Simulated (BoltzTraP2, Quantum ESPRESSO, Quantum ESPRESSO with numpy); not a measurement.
### AlP: polar coupling, polarons and model mobilities

It takes space group F-43m (No. 216, cubic). The conventional cell has a = 5.451 Å, b = 5.451 Å, c = 5.451 Å, α = 90.00°, β = 90.00°, γ = 90.00°. Nearest to Al lie 4 P at 2.36 Å. Nearest to P lie 4 Al at 2.36 Å. Farther neighbours are not listed.

```yaml
method: DFT LDA, scalar-relativistic, plane waves, GBRV ultrasoft pseudopotentials
program: Quantum ESPRESSO 7.5 and Quantum ESPRESSO with numpy post-processing
settings_of_one_run: cutoff 40 Ry, 8×8×8 k-mesh, fixed occupations, acoustic sum rule “simple”, q direction (1, 0, 0)
notes: The database entry behind the starting cell differs from later determinations by our own check (0.1 to 0.3 % short, probably kX units). The continuum model cannot tell whether a carrier traps itself on a few atoms, as holes do in many halides and oxides. Two models stand side by side: the polaron model dresses the carrier and counts polar modes alone, while the relaxation-time model keeps the bare mass and adds acoustic and impurity scattering, so their mobilities need not agree. Hellwarth’s formula also reads low where kT is well under the phonon energy, by about 3kT/2ħω. These are closed-form models on parabolic, isotropic bands, good for trends. They leave out intervalley, optical deformation and piezoelectric scattering, so where polar coupling is weak the mobilities can be several times too high, for holes up to ten times. Semilocal functionals usually give gaps that are too small, and light masses that are too light along with them. Without spin–orbit coupling the valence top is threefold; the coupling would split off one band and change the heavy-hole masses.
electron_polaron: α = 0.212, binding 12.9 meV, Hellwarth mobility (polar modes) 646 cm²/Vs at 300 K
hole_polaron: α = 0.368, binding 22.5 meV, Hellwarth mobility (polar modes) 218 cm²/Vs at 300 K
electron_mobility_model_300_k_1e17_cm_minus3: 686 cm²/Vs
hole_mobility_model_300_k_1e17_cm_minus3: 161 cm²/Vs
electron_hydrogenic_level: 36.8 meV, effective-mass donor or acceptor, conductivity mass and static constant
electron_bohr_radius: 18 Å
hole_hydrogenic_level: 60.9 meV, effective-mass donor or acceptor, conductivity mass and static constant
hole_bohr_radius: 10.9 Å
froehlich_estimate_of_the_gap_shift: -35.1 meV, zero-point, weak-coupling estimate
wannier_exciton_binding: 36.2, 23 meV, with eps_inf and with eps_static
```

The relaxation-time mobilities include in-scattering, computed again from the inputs after a first pass without it. Both carriers couple weakly to the polar modes (α under 1), and a band picture holds.

Wall times in the study that this comes from, which may hold more runs than are used here (LDA, AlP, 2 atoms), on shared hosts:

| program | run | k-mesh | cutoff | dense mesh | hardware | runs | wall time |
| --- | --- | --- | --- | --- | --- | --- | --- |
| Quantum ESPRESSO's pw.x | SCF | 6×6×6 | 40 Ry | – | 4 MPI ranks of Arm Neoverse V2 | 5 | 1.4 to 2.3 s each |
| Quantum ESPRESSO's pw.x | SCF | 8×8×8 | 40 Ry | – | 4 MPI ranks of Arm Neoverse V2 | 1 | 2.3 s |
| Quantum ESPRESSO's pw.x | states at fixed density | 20×20×20 | 40 Ry | 20×20×20 | 4 MPI ranks of Arm Neoverse V2 | 1 | 22 s |
| Quantum ESPRESSO's pw.x | bands at fixed density | – | 40 Ry | – | 4 MPI ranks of Arm Neoverse V2 | 8 | 1.1 to 7.8 s each |
| BoltzTraP2 | BoltzTraP2 interpolation and integration | – | – | 20×20×20 | 4 threads of Arm Neoverse V2 | 1 | 5.1 s |
| Quantum ESPRESSO's pw.x | relaxation of atoms | 6×6×6 | 40 Ry | – | 4 MPI ranks of Arm Neoverse V2 | 2 | 5.1 to 5.5 s each |
| Quantum ESPRESSO's ph.x | phonons by linear response | 8×8×8 | 40 Ry | – | 4 MPI ranks of Arm Neoverse V2 | 1 | 18 s |
| Quantum ESPRESSO's dynmat.x | zone-centre modes, IR and Raman | 8×8×8 | 40 Ry | – | 1 thread of Arm Neoverse V2 | 2 | 0.47 s each |

Each time is that of one step. Some steps read the files of earlier runs, which need not all be listed here.

[Launcher and loader lines and one remark on files are left out of these logs.]

[Logs are printed without paths, hosts, clocks, repeated set-up lines and the standing remarks that a program may print on its own settings, such as how far it seeks lower states.]

[Hosts, paths, dates, database ids (printed as entryN), source tags and the programs' standing remarks are cut or masked in the printed files.]
